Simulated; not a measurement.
# Bilayer TaSeS: surface electronic structure, part 2 of 5

How far below the vacuum do the levels of bilayer TaSeS lie, and where along the normal do they sit? Spin–orbit coupling is left out of the bands unless a step names it.

DFT, LDA, plane-wave PAW, default files, scalar-relativistic.

So far. Step 2 (The crystal that the slab is cut from): At the Fermi level the DOS is 1.83 states/eV a cell, and on the broadened curves Ta 5d holds 69 % of the total there.

**3. Relaxing the atoms**

System of this step: TaSeS. The cell holds 6 atoms: 2 S, 2 Ta and 2 Se. Its edges and angles: a = 3.433 Å, b = 3.433 Å, c = 24.610 Å, α = 90.0°, β = 90.0°, γ = 120.0°. It derives from TaSeS. How the cell was made: sheets cut from a layered crystal; 2 sheets. Regions: L1, 1 atom (1 S); L2, 1 atom (1 Ta); L3, 1 atom (1 Se); rest, 3 atoms (1 S, 1 Ta and 1 Se). Vacuum lies along c.

The cut or typed positions aren't at rest, and spectra shift with geometry, so the relaxation comes first. A dipole correction cancels the field between unlike faces. A dispersion term is on, which sets the spacing of the sheets. Its parameters are those fitted for PBE, a rough choice beside LDA, which binds strongly by itself.

Input file input.yaml:

```yaml
crystal:
  lattice:
    - [3.433327768, 0.0, 0.0]
    - [-1.716663884, 2.973349067, 0.0]
    - [0.0, 0.0, 24.6100817206]
  atoms:
    - { symbol: S, position: [0.333333333, 0.666666667, 0.695246847] }
    - { symbol: Ta, position: [0.0, 0.0, 0.634160684] }
    - { symbol: Se, position: [0.666666667, 0.333333333, 0.564807145] }
    - { symbol: S, position: [0.333333333, 0.666666667, 0.435192855] }
    - { symbol: Ta, position: [0.0, 0.0, 0.374106692] }
    - { symbol: Se, position: [0.666666667, 0.333333333, 0.304753153] }
kpoints:
  mp_grid: { grid: [12, 12, 1] }
scf:
  occupations: { method: fermi_dirac, width: 0.05 }
  n_extra_bands: 8
hamiltonian:
  xc: lda
  pseudopotentials: { kind: paw }
  dispersion: d3bj
output:
  forces: true
  write_potential: true
  volumetric_format: []
efield:
  axis: 3
  dipole_correction: true
relax:
  f_tol: 0.03
  max_steps: 45
```

Run with:

```console
> dft run input.yaml --threads 4 --pin off --max-ram 12288MiB --backend cpu --events-out ev --progress --plain --runs-dir out
```

Numbers of over 12 decimals in the logs are rounded to 6 here.

Output:

```text
Warning: the engine holds no damping parameters fitted to this dispersion correction and functional, so the run takes those fitted to pbe (hamiltonian.dispersion, under Limitations)
[...]
Crystal: 6 atoms, lattice volume = 251.232 Å³
Basis set: ecut = 420 eV, 4871 PW (Γ)
Bands: 43, of which v1, the nominal top of the filled ones, is band 35 counted from 1 (34 counted from 0)
Symmetry: 6 space group operations
[...]
k-points: 19 of 144 (time reversal used)
[...]
SCF iter   1: F=—  HF=-31878.332825 eV  |F-HF|=—  |Δ(HF+E_count)|=         —  Δρ=6.70e-3  dr2=2.16e0  ethr=1.77e-3  p=-0.057 e·Å  D=-4.13e-2 V/Å  ΔV_dip=1.02 eV  dr2_dipole=1.20e0  V_vac-E_F(+/−)=5.96/4.94 eV  ⟨swp⟩=8.2  Hψ=3452  notcnv=0  defer=1
efield: sawtooth ramp at fractional position 0.9500 (placed from the atoms, in the widest stretch of the axis that holds none; the zero of the levels goes with the place), width 0.1000; the density the first Hamiltonian is built on has a dipole p = -0.057 e·Å; the dipole correction subtracts the counter field D = -4.13e-2 V/Å, which shifts the + side's vacuum level by +1.02 eV against the − side's; the planar-averaged density in the ramp window peaks in size at 6.6e-5 e/Å³
[...]
SCF iter   2: F=—  HF=-31878.278066 eV  |F-HF|=—  |Δ(HF+E_count)|=   5.48e-2  Δρ=1.98e-3  dr2=1.14e-1  ethr=1.77e-3  p=-0.027 e·Å  D=-1.96e-2 V/Å  ΔV_dip=0.48 eV  dr2_dipole=5.37e-2  V_vac-E_F(+/−)=5.39/4.90 eV  ⟨swp⟩=1.0  Hψ=969  notcnv=0  defer=5
[...]
SCF iter   6: F=-31878.274424 eV  HF=-31878.274424 eV  |F-HF|=4.90e-9  |Δ(HF+E_count)|=   2.86e-7  Δρ=1.01e-5  dr2=3.44e-7  ethr=1.16e-8  p=-0.022 e·Å  D=-1.59e-2 V/Å  ΔV_dip=0.39 eV  dr2_dipole=3.29e-8  V_vac-E_F(+/−)=5.33/4.94 eV  ⟨swp⟩=9.6  Hψ=7029  notcnv=0
SCF 1 converged in 6 iterations: F = -31878.274424 eV  dr2 = 3.44e-7
[...]
relax step   1: F+E_penalty+E_count = -31878.27442352 eV  Δ(F+E_penalty+E_count) = +0.000e0 eV  max|allowed force component| = 8.804e-1 eV/Å  Δτ_max = 0.0000 Å  (6 SCF iters, dr2 threshold 2.25e-5 eV, accepted)
[...]
iter 1 solved again at ethr=2.93e-4 eV; its pass at ethr=3.10e-3 eV (dr2=2.05e-1 eV) is discarded
SCF iter   1: F=—  HF=-31878.370366 eV  |F-HF|=—  |Δ(HF+E_count)|=         —  Δρ=7.01e-3  dr2=2.14e-1  ethr=2.93e-4  p=-0.022 e·Å  D=-1.59e-2 V/Å  ΔV_dip=0.39 eV  dr2_dipole=2.16e-5  V_vac-E_F(+/−)=5.40/5.01 eV  ⟨swp⟩=1.9  Hψ=3390  notcnv=0  defer=29
efield: sawtooth ramp at fractional position 0.9500 (handed on by an earlier solve), width 0.1000; the density the first Hamiltonian is built on has a dipole p = -0.022 e·Å; the dipole correction subtracts the counter field D = -1.59e-2 V/Å, which shifts the + side's vacuum level by +0.39 eV against the − side's; the planar-averaged density in the ramp window peaks in size at 1.6e-5 e/Å³
[...]
SCF iter   2: F=—  HF=-31878.340523 eV  |F-HF|=—  |Δ(HF+E_count)|=   2.98e-2  Δρ=2.98e-3  dr2=6.37e-2  ethr=2.93e-4  p=-0.025 e·Å  D=-1.80e-2 V/Å  ΔV_dip=0.44 eV  dr2_dipole=2.45e-3  V_vac-E_F(+/−)=5.16/4.72 eV  ⟨swp⟩=3.0  Hψ=1247  notcnv=0  defer=29
[...]
SCF iter   5: F=-31878.328131 eV  HF=-31878.328134 eV  |F-HF|=2.76e-6  |Δ(HF+E_count)|=   1.26e-5  Δρ=5.12e-5  dr2=9.88e-6  ethr=6.92e-8  p=-0.021 e·Å  D=-1.51e-2 V/Å  ΔV_dip=0.37 eV  dr2_dipole=2.83e-7  V_vac-E_F(+/−)=5.28/4.91 eV  ⟨swp⟩=11.1  Hψ=7725  notcnv=0
SCF 2 converged in 5 iterations: F = -31878.328131 eV  dr2 = 9.88e-6
  Residual-converged pass: ⟨swp⟩=1.0  Hψ=893  notcnv=0  max |occ|·‖R‖ = 7.0e-9 eV (tolerance 1.0e-8 eV)  dr2=9.88e-6  dr2_onsite=2.18e-7  max |Δocc| = 8.9e-11
[...]
relax step   2: F+E_penalty+E_count = -31878.32813131 eV  Δ(F+E_penalty+E_count) = -5.371e-2 eV  max|allowed force component| = 1.133e0 eV/Å  Δτ_max = 0.1943 Å  (5 SCF iters, dr2 threshold 4.84e-5 eV, accepted)
[...]
SCF iter   5: F=-31878.502292 eV  HF=-31878.502305 eV  |F-HF|=1.29e-5  |Δ(HF+E_count)|=   1.56e-5  Δρ=5.39e-5  dr2=1.91e-5  ethr=1.15e-7  p=-0.020 e·Å  D=-1.46e-2 V/Å  ΔV_dip=0.36 eV  dr2_dipole=1.01e-8  V_vac-E_F(+/−)=5.30/4.94 eV  ⟨swp⟩=10.9  Hψ=7602  notcnv=0
SCF 3 converged in 5 iterations: F = -31878.502292 eV  dr2 = 1.91e-5
[...]
relax step   3: F+E_penalty+E_count = -31878.50229161 eV  Δ(F+E_penalty+E_count) = -1.742e-1 eV  max|allowed force component| = 2.513e-1 eV/Å  Δτ_max = 0.1940 Å  (5 SCF iters, dr2 threshold 8.02e-5 eV, accepted)
[...]
relax step   4: F+E_penalty+E_count = -31878.56972422 eV  Δ(F+E_penalty+E_count) = -6.743e-2 eV  max|allowed force component| = 1.526e-1 eV/Å  Δτ_max = 0.1949 Å  (6 SCF iters, dr2 threshold 3.95e-6 eV, accepted)
[...]
relax step   5: F+E_penalty+E_count = -31878.57141060 eV  Δ(F+E_penalty+E_count) = -1.686e-3 eV  max|allowed force component| = 1.864e-2 eV/Å  Δτ_max = 0.0135 Å  (4 SCF iters, dr2 threshold 1.46e-6 eV, accepted)
[...]
SCF iter   2: F=-31878.571412 eV  HF=-31878.571412 eV  |F-HF|=1.56e-8  |Δ(HF+E_count)|=   6.06e-8  Δρ=7.04e-6  dr2=9.80e-8  ethr=1.43e-10  p=-0.020 e·Å  D=-1.42e-2 V/Å  ΔV_dip=0.35 eV  dr2_dipole=2.75e-11  V_vac-E_F(+/−)=5.32/4.97 eV  ⟨swp⟩=9.5  Hψ=6280  notcnv=0
SCF 6 converged in 2 iterations: F = -31878.571412 eV  dr2 = 9.80e-8
relax step   6: F+E_penalty+E_count = -31878.57141156 eV  Δ(F+E_penalty+E_count) = -9.601e-7 eV  max|allowed force component| = 1.838e-2 eV/Å  Δτ_max = 0.0000 Å  (2 SCF iters, accepted)
NSCF: frozen V_eff on 19 k-points
the band table was solved once a step of the walk had ended and its energy, with any forces and stress, was formed, with the checks that follow a solve (4361 applications of the Hamiltonian). They found nothing against the state; the energy, forces and stress were not computed again (output.eigenvalues in the input reference)
WARN: The output density's exchange-correlation potential varies sharply where the density is thin. Do not read a vacuum level from v_tot or v_xc, or from such a field of the output density. On a cell that repeats whose density bears no net charge and no dipole along the vacuum's axis use v_es (v_loc + v_h of the components); under efield.dipole_correction with no amplitude use v_es + v_field, which holds any externa [...]
SCF converged after 2 iterations
Free energy (F): -31878.571412 eV
[...]
Internal energy: -31878.541490 eV  (E = F + TS)
E sigma→0 (E₀):  -31878.556451 eV
Entropy (-TS):   -0.029922 eV (-4.987 meV/atom)
Fermi energy:    2.753922 eV
Dipole field:    D = -0.014149 V/Å  (p = -0.019644 e·Å, saw-weighted, corrected)
Work function:   Φ+ = 5.3221 eV   Φ− = 4.9739 eV
Levels:          The Fermi level and band energies are counted from a zero that moves with the ramp; work functions are not
[...]
--- Forces (eV/Å), atoms counted from 1 ---
  atom   1  S      0.00000000    -0.00000000     0.00315933
  atom   2  Ta     0.00000000    -0.00000000    -0.00663386
  atom   3  Se     0.00000000     0.00000000     0.00603565
  atom   4  S      0.00000000     0.00000000    -0.01467208
  atom   5  Ta     0.00000000    -0.00000000     0.01839601
  atom   6  Se     0.00000000     0.00000000    -0.00618209
  max |Σ_I F_I| component: 1.03e-4 eV/Å
--- Band table (eV; the first three rows and the last of 19) ---
  k-point 0: bands = [... 31 lower, 2.2000, 2.4257, 2.4257, 2.7706, 2.7706, 2.8078, 2.8078, 3.1114, ... 4 higher]
  k-point 1: bands = [... 31 lower, 1.5170, 1.7067, 1.9217, 2.8719, 2.9101, 3.2784, 3.3404, 3.4580, ... 4 higher]
  k-point 2: bands = [... 31 lower, 1.1602, 1.3851, 1.3885, 2.6140, 2.7126, 3.8317, 3.8573, 3.9426, ... 4 higher]
  k-point 18: bands = [... 31 lower, -0.5518, -0.5165, -0.3138, 3.8818, 3.9199, 4.0590, 4.0936, 4.4902, ... 4 higher]
--- Relaxed structure (6 steps of the walk, 6 accepted, 0 SCFs on fresh bases) ---
  F+E_penalty+E_count = -31878.57141156 eV   max|allowed force component| = 1.838e-2 eV/Å
  atoms:
    - { symbol: S, position: [0.333333, 0.666667, 0.675477] }
    - { symbol: Ta, position: [0, 0, 0.616800] }
    - { symbol: Se, position: [0.666667, 0.333333, 0.550207] }
    - { symbol: S, position: [0.333333, 0.666667, 0.449933] }
    - { symbol: Ta, position: [0, 0, 0.391354] }
    - { symbol: Se, position: [0.666667, 0.333333, 0.324496] }
```

Elapsed: 18 s, on 4 threads of Intel Xeon Platinum 8375C at 2.90GHz (Ice Lake), shared host; peak memory 0.73 GiB.

Step by step:

```
step  energy less that of the first step (eV)  largest force component (eV/Å)
   1                                   0.0000                          0.8804
   2                                  -0.0537                          1.1327
   3                                  -0.2279                          0.2513
   4                                  -0.2953                          0.1526
   5                                  -0.2970                          0.0186
   6                                  -0.2970                          0.0184
```

Forces are held to the 6 operations that the run works with; a distortion that breaks them can't arise in this run.

The atoms that moved most (Å):

| atom | dx | dy | dz | length |
| --- | --- | --- | --- | --- |
| S1 | 0.000 | 0.000 | -0.487 | 0.487 |
| Se6 | 0.000 | 0.000 | 0.486 | 0.486 |
| Ta2 | 0.000 | 0.000 | -0.427 | 0.427 |
| Ta5 | 0.000 | 0.000 | 0.424 | 0.424 |
| S4 | 0.000 | 0.000 | 0.363 | 0.363 |
| Se3 | 0.000 | 0.000 | -0.359 | 0.359 |

The relaxed structure:

```xyz
6
Lattice="3.4333 0.0000 0.0000 -1.7167 2.9733 0.0000 0.0000 0.0000 24.6101" Properties=species:S:1:pos:R:3
S     0.0000    1.9822   16.6235
Ta    0.0000    0.0000   15.1795
Se    1.7167    0.9911   13.5406
S     0.0000    1.9822   11.0729
Ta    0.0000    0.0000    9.6313
Se    1.7167    0.9911    7.9859
```

Numbers from this step:

```yaml
free_energy: -31878.5714 eV
energy_at_zero_smearing: -31878.5565 eV
smearing_term_ts: 0.02992 eV
fermi_energy: 2.754 eV
work_function_upper_face: 5.322 eV
work_function_lower_face: 4.974 eV
```

The relaxation ends 49 meV an atom lower, with a largest force component of 0.018 eV/Å.

**4. Bands by layer**

This is the main run. States are solved along the surface zone's path and weighed by where they lie along the normal, since photoemission sees the top layers.

Input file input.yaml:

```yaml
crystal:
  lattice:
    - [3.4333277682, 0.0, 0.0]
    - [-1.7166638841, 2.9733490668, 0.0]
    - [0.0, 0.0, 24.6100817206]
  atoms:
    - { symbol: S, position: [0.3333333333, 0.6666666667, 0.6754766388] }
    - { symbol: Ta, position: [0.0, 0.0, 0.6168000412] }
    - { symbol: Se, position: [0.6666666667, 0.3333333333, 0.5502073158] }
    - { symbol: S, position: [0.3333333333, 0.6666666667, 0.4499330614] }
    - { symbol: Ta, position: [0.0, 0.0, 0.3913539071] }
    - { symbol: Se, position: [0.6666666667, 0.3333333333, 0.3244964117] }
kpoints:
  mp_grid: { grid: [12, 12, 1] }
scf:
  occupations: { method: fermi_dirac, width: 0.05 }
  n_extra_bands: 8
hamiltonian:
  xc: lda
  pseudopotentials: { kind: paw }
output:
  forces: true
  write_potential: true
  volumetric_format: []
  efg: { contact_densities: true }
  dos:
    projected: true
    de: 0.05
    e_range: [-30, 12]
    method: { smearing: { sigma: 0.15, scheme: gaussian } }
  eigenstates:
    kpoints:
      - [0.33333333, 0.33333333, 0.0]
      - [0.31666667, 0.31666667, 0.0]
      - [0.3, 0.3, 0.0]
      - [0.28333333, 0.28333333, 0.0]
      - [0.26666667, 0.26666667, 0.0]
      - [0.25, 0.25, 0.0]
      # [... 40 more points ...]
      - [0.36666667, 0.26666667, 0.0]
      - [0.35, 0.3, 0.0]
    e_range: [-8.0, 4.0]
    unfold:
      supercell_matrix: [[1, 0, 0], [0, 1, 0], [0, 0, 1]]
      layers:
        axis: 3
        edges: [0.161961, 0.416679, 0.416779, 0.583403, 0.583503, 0.838011]
efield:
  axis: 3
  dipole_correction: true
```

Output:

```text
[...]
Crystal: 6 atoms, lattice volume = 251.232 Å³
Basis set: ecut = 420 eV, 4871 PW (Γ)
Bands: 43, of which v1, the nominal top of the filled ones, is band 35 counted from 1 (34 counted from 0)
Symmetry: 6 space group operations
[...]
k-points: 19 of 144 (time reversal used)
[...]
SCF iter   1: F=—  HF=-31876.331951 eV  |F-HF|=—  |Δ(HF+E_count)|=         —  Δρ=5.73e-3  dr2=1.07e0  ethr=1.77e-3  p=-0.041 e·Å  D=-2.94e-2 V/Å  ΔV_dip=0.72 eV  dr2_dipole=4.43e-1  V_vac-E_F(+/−)=5.87/5.15 eV  ⟨swp⟩=8.2  Hψ=3523  notcnv=0  defer=4
[...]
SCF iter   7: F=-31876.296558 eV  HF=-31876.296558 eV  |F-HF|=8.48e-9  |Δ(HF+E_count)|=   1.95e-9  Δρ=3.68e-6  dr2=3.22e-8  ethr=1.43e-10  p=-0.020 e·Å  D=-1.42e-2 V/Å  ΔV_dip=0.35 eV  dr2_dipole=3.51e-10  V_vac-E_F(+/−)=5.32/4.97 eV  ⟨swp⟩=17.9  Hψ=7936  notcnv=0
SCF 1 converged in 7 iterations: F = -31876.296558 eV  dr2 = 3.22e-8
[...]
efield: sawtooth ramp at fractional position 0.9500 (kept from the solve that this one continues, or follows in the run), width 0.1000; the density the first Hamiltonian is built on has a dipole p = -0.020 e·Å; the dipole correction subtracts the counter field D = -1.42e-2 V/Å, which shifts the + side's vacuum level by +0.35 eV against the − side's; the planar-averaged density in the ramp window peaks in size at 7.7e-6 e/Å³
[...]
SCF converged after 7 iterations
Free energy (F): -31876.296558 eV
[...]
Internal energy: -31876.266636 eV  (E = F + TS)
E sigma→0 (E₀):  -31876.281597 eV
Entropy (-TS):   -0.029922 eV (-4.987 meV/atom)
Fermi energy:    2.753989 eV
Dipole field:    D = -0.014129 V/Å  (p = -0.019617 e·Å, saw-weighted, corrected)
Work function:   Φ+ = 5.3221 eV   Φ− = 4.9744 eV
[...]
--- Forces (eV/Å), atoms counted from 1 ---
  atom   1  S     -0.00000000    -0.00000000     0.11140795
  atom   2  Ta     0.00000000    -0.00000000     0.10238573
  atom   3  Se     0.00000000     0.00000000     0.04412570
  atom   4  S      0.00000000     0.00000000    -0.04172530
  atom   5  Ta     0.00000000    -0.00000000    -0.08686442
  atom   6  Se     0.00000000     0.00000000    -0.12930564
  max |Σ_I F_I| component: 2.40e-5 eV/Å
[...]
atom   1  S  V_zz =    -1.890949   η = 0.0000   by run symmetry: allowed
            electrostatic potential = -1628.900985 V   contact ρ = 19605.654733 e/Å³
  atom   2  Ta V_zz =   -17.939267   η = 0.0000   by run symmetry: allowed
            electrostatic potential = -14479.410204 V   contact ρ = 8123673.354510 e/Å³
  atom   3  Se V_zz =    -2.828271   η = 0.0000   by run symmetry: allowed
            electrostatic potential = -4704.628635 V   contact ρ = 261631.286661 e/Å³
  atom   4  S  V_zz =    -0.219637   η = 0.0000   by run symmetry: allowed
            electrostatic potential = -1628.699279 V   contact ρ = 19605.930446 e/Å³
  atom   5  Ta V_zz =   -18.231580   η = 0.0000   by run symmetry: allowed
            electrostatic potential = -14479.428924 V   contact ρ = 8123670.617531 e/Å³
  atom   6  Se V_zz =    -5.427137   η = 0.0000   by run symmetry: allowed
            electrostatic potential = -4704.710336 V   contact ρ = 261629.241245 e/Å³
--- Band table (eV; the first three rows and the last of 19) ---
  k-point 0: bands = [... 31 lower, 2.2001, 2.4258, 2.4258, 2.7707, 2.7707, 2.8078, 2.8078, 3.1114, ... 4 higher]
  k-point 1: bands = [... 31 lower, 1.5171, 1.7068, 1.9218, 2.8720, 2.9101, 3.2784, 3.3405, 3.4581, ... 4 higher]
  k-point 2: bands = [... 31 lower, 1.1602, 1.3852, 1.3886, 2.6141, 2.7126, 3.8318, 3.8574, 3.9427, ... 4 higher]
  k-point 18: bands = [... 31 lower, -0.5517, -0.5164, -0.3137, 3.8819, 3.9200, 4.0591, 4.0936, 4.4903, ... 4 higher]
```

Wall time 15 s (4 threads); peak memory 0.9 GiB.

Numbers from this step:

```yaml
free_energy: -31876.2966 eV
energy_at_zero_smearing: -31876.2816 eV
share_of_occupied_states_in_no_projected_shell: 0.0104 of the occupied states in the window
dos_at_the_fermi_level: 3.620 states/eV/cell
```

A(k,E), total over k along the path and E. Zero: Fermi level.

Values in eV⁻¹, 12 rows by 16 columns, each cell a mean:
```
2.16 2.03 1.60 1.81 1.36 0.60 0.26 0.37 0.93 1.76 2.91 2.92 2.30 2.75 3.29 2.23
3.53 2.48 1.92 1.83 2.28 2.01 1.30 1.71 2.90 2.43 1.08 0.42 0.31 0.39 1.03 3.35
0.65 1.49 2.12 2.28 2.60 3.72 4.40 4.07 1.89 0.64 0.33 0.24 0.22 0.63 1.55 0.77
0.19 0.24 0.36 0.59 0.72 1.41 4.31 2.75 1.48 1.89 1.66 1.24 1.16 1.50 0.46 0.19
0.18 0.21 0.34 0.91 1.75 3.38 1.82 2.93 2.91 2.17 1.76 2.05 2.08 0.56 0.23 0.18
0.42 0.81 1.84 2.18 2.96 1.89 0.58 1.01 2.32 2.23 2.36 2.21 2.23 2.11 0.85 0.43
3.38 2.84 2.42 2.67 2.06 1.09 1.44 1.27 1.62 1.53 1.59 1.62 1.54 2.34 2.95 3.35
2.85 3.57 3.35 2.66 2.46 2.96 3.53 3.30 2.54 3.11 2.97 3.52 3.64 3.66 3.82 2.89
2.44 2.44 2.44 2.83 2.08 1.22 0.58 0.83 1.72 2.27 2.25 1.70 1.77 1.80 2.18 2.46
3.63 2.87 2.66 1.81 1.21 1.05 1.02 1.04 1.10 1.53 2.14 1.36 1.06 1.12 1.75 3.52
0.58 0.76 0.47 0.45 0.85 0.97 0.90 0.94 0.96 0.70 0.85 1.70 1.55 1.72 1.65 0.65
0.14 0.15 0.12 0.11 0.13 0.22 0.33 0.27 0.16 0.12 0.14 0.31 0.65 0.46 0.22 0.15
```
Columns: k along the path (Å⁻¹) from 0 to 2.89; rows upwards: E (eV) from -7.7 to 2.44.

A(k,E), top over k along the path and E. Zero: Fermi level.

Ten even steps from '_' (0.03 eV⁻¹) to '@' (2.30 eV⁻¹), each cell a mean:
```
::--++======--::..________________..::--++********####++::::
++++--::......::::::..________..--==++**++--::::::--==****++
##++------::::::--::::......::--++++--....____________..==##
==++++==------====++==::::::==++--..__________________::====
__....--==========++##%%**%%**--..__________________::::..__
__________..::::::::--**@@**======::..____________::::..____
____________________..==++==::....--==--::......::::________
________________....--==::--==::......::----==--::__________
____________..::::====::::::======--::....::::::..__________
________..::::::----::______..::::----------::::::..________
____..::--::..::----..______..::::..::........::::--::..____
::----::....::::--..............::................--------::
**++==--========::....::::::..::--==----------::::::--==++**
++++++**##++----==++**%%%%%%**++==++++++++**************++++
....--==--::------====--::--====------::--==============::..
::----::--==**++--::..______..::--==++==--::::::::::::::--::
##++==--==++==----::....__....::----==--......::::::----++##
------==--::........::::::::::........::::..............----
__........__......______________........::::________..::....
__________________..............__________::::::::::::______
____________________________________________......__________
____________________________________________________________
```
Columns: k along the path (Å⁻¹) from 0 to 2.89; rows upwards: E (eV) from -7.7 to 2.44.

A(k,E), middle over k along the path and E. Zero: Fermi level.

Values in eV⁻¹, 12 rows by 16 columns, each cell a mean:
```
0.41 0.29 0.25 0.38 0.37 0.20 0.09 0.13 0.28 0.42 0.54 0.38 0.19 0.30 0.49 0.43
0.67 0.55 0.48 0.48 0.62 0.63 0.51 0.60 0.78 0.57 0.22 0.07 0.04 0.06 0.20 0.63
0.13 0.33 0.49 0.53 0.66 0.99 1.12 1.06 0.51 0.18 0.09 0.06 0.06 0.20 0.40 0.16
0.05 0.06 0.10 0.16 0.20 0.45 1.58 0.95 0.43 0.55 0.52 0.43 0.42 0.47 0.12 0.05
0.06 0.07 0.12 0.33 0.61 1.21 0.66 1.08 1.01 0.76 0.60 0.70 0.73 0.18 0.07 0.06
0.16 0.32 0.72 0.82 1.11 0.73 0.19 0.37 0.89 0.82 0.85 0.78 0.79 0.75 0.30 0.16
1.25 1.05 0.88 0.96 0.76 0.36 0.46 0.41 0.59 0.56 0.57 0.53 0.48 0.81 1.09 1.24
0.89 1.11 1.17 1.00 0.86 0.90 1.04 0.98 0.81 1.13 1.15 1.35 1.41 1.35 1.24 0.91
0.68 0.87 0.68 0.74 0.55 0.35 0.17 0.24 0.48 0.59 0.51 0.48 0.56 0.63 0.84 0.70
1.80 1.27 1.22 0.80 0.36 0.23 0.22 0.22 0.27 0.57 0.95 0.55 0.42 0.44 0.71 1.74
0.31 0.40 0.24 0.20 0.36 0.37 0.32 0.35 0.39 0.31 0.38 0.78 0.70 0.79 0.82 0.34
0.07 0.07 0.05 0.04 0.05 0.08 0.12 0.10 0.06 0.04 0.06 0.13 0.29 0.21 0.10 0.07
```
Columns: k along the path (Å⁻¹) from 0 to 2.89; rows upwards: E (eV) from -7.7 to 2.44.

(Part 2 of 5 ends here.)

[Logs are printed without paths, hosts, clocks, repeated set-up lines and the standing remarks that a program may print on its own settings, such as how far it seeks lower states.]

[Hosts, paths, dates, database ids (printed as entryN), source tags and the programs' standing remarks are cut or masked in the printed files.]

[Maps of the electrostatic potential energy from the program leave out the sawtooth potential of an applied field or a dipole correction, so their vacuum need not be flat; work functions include it.]
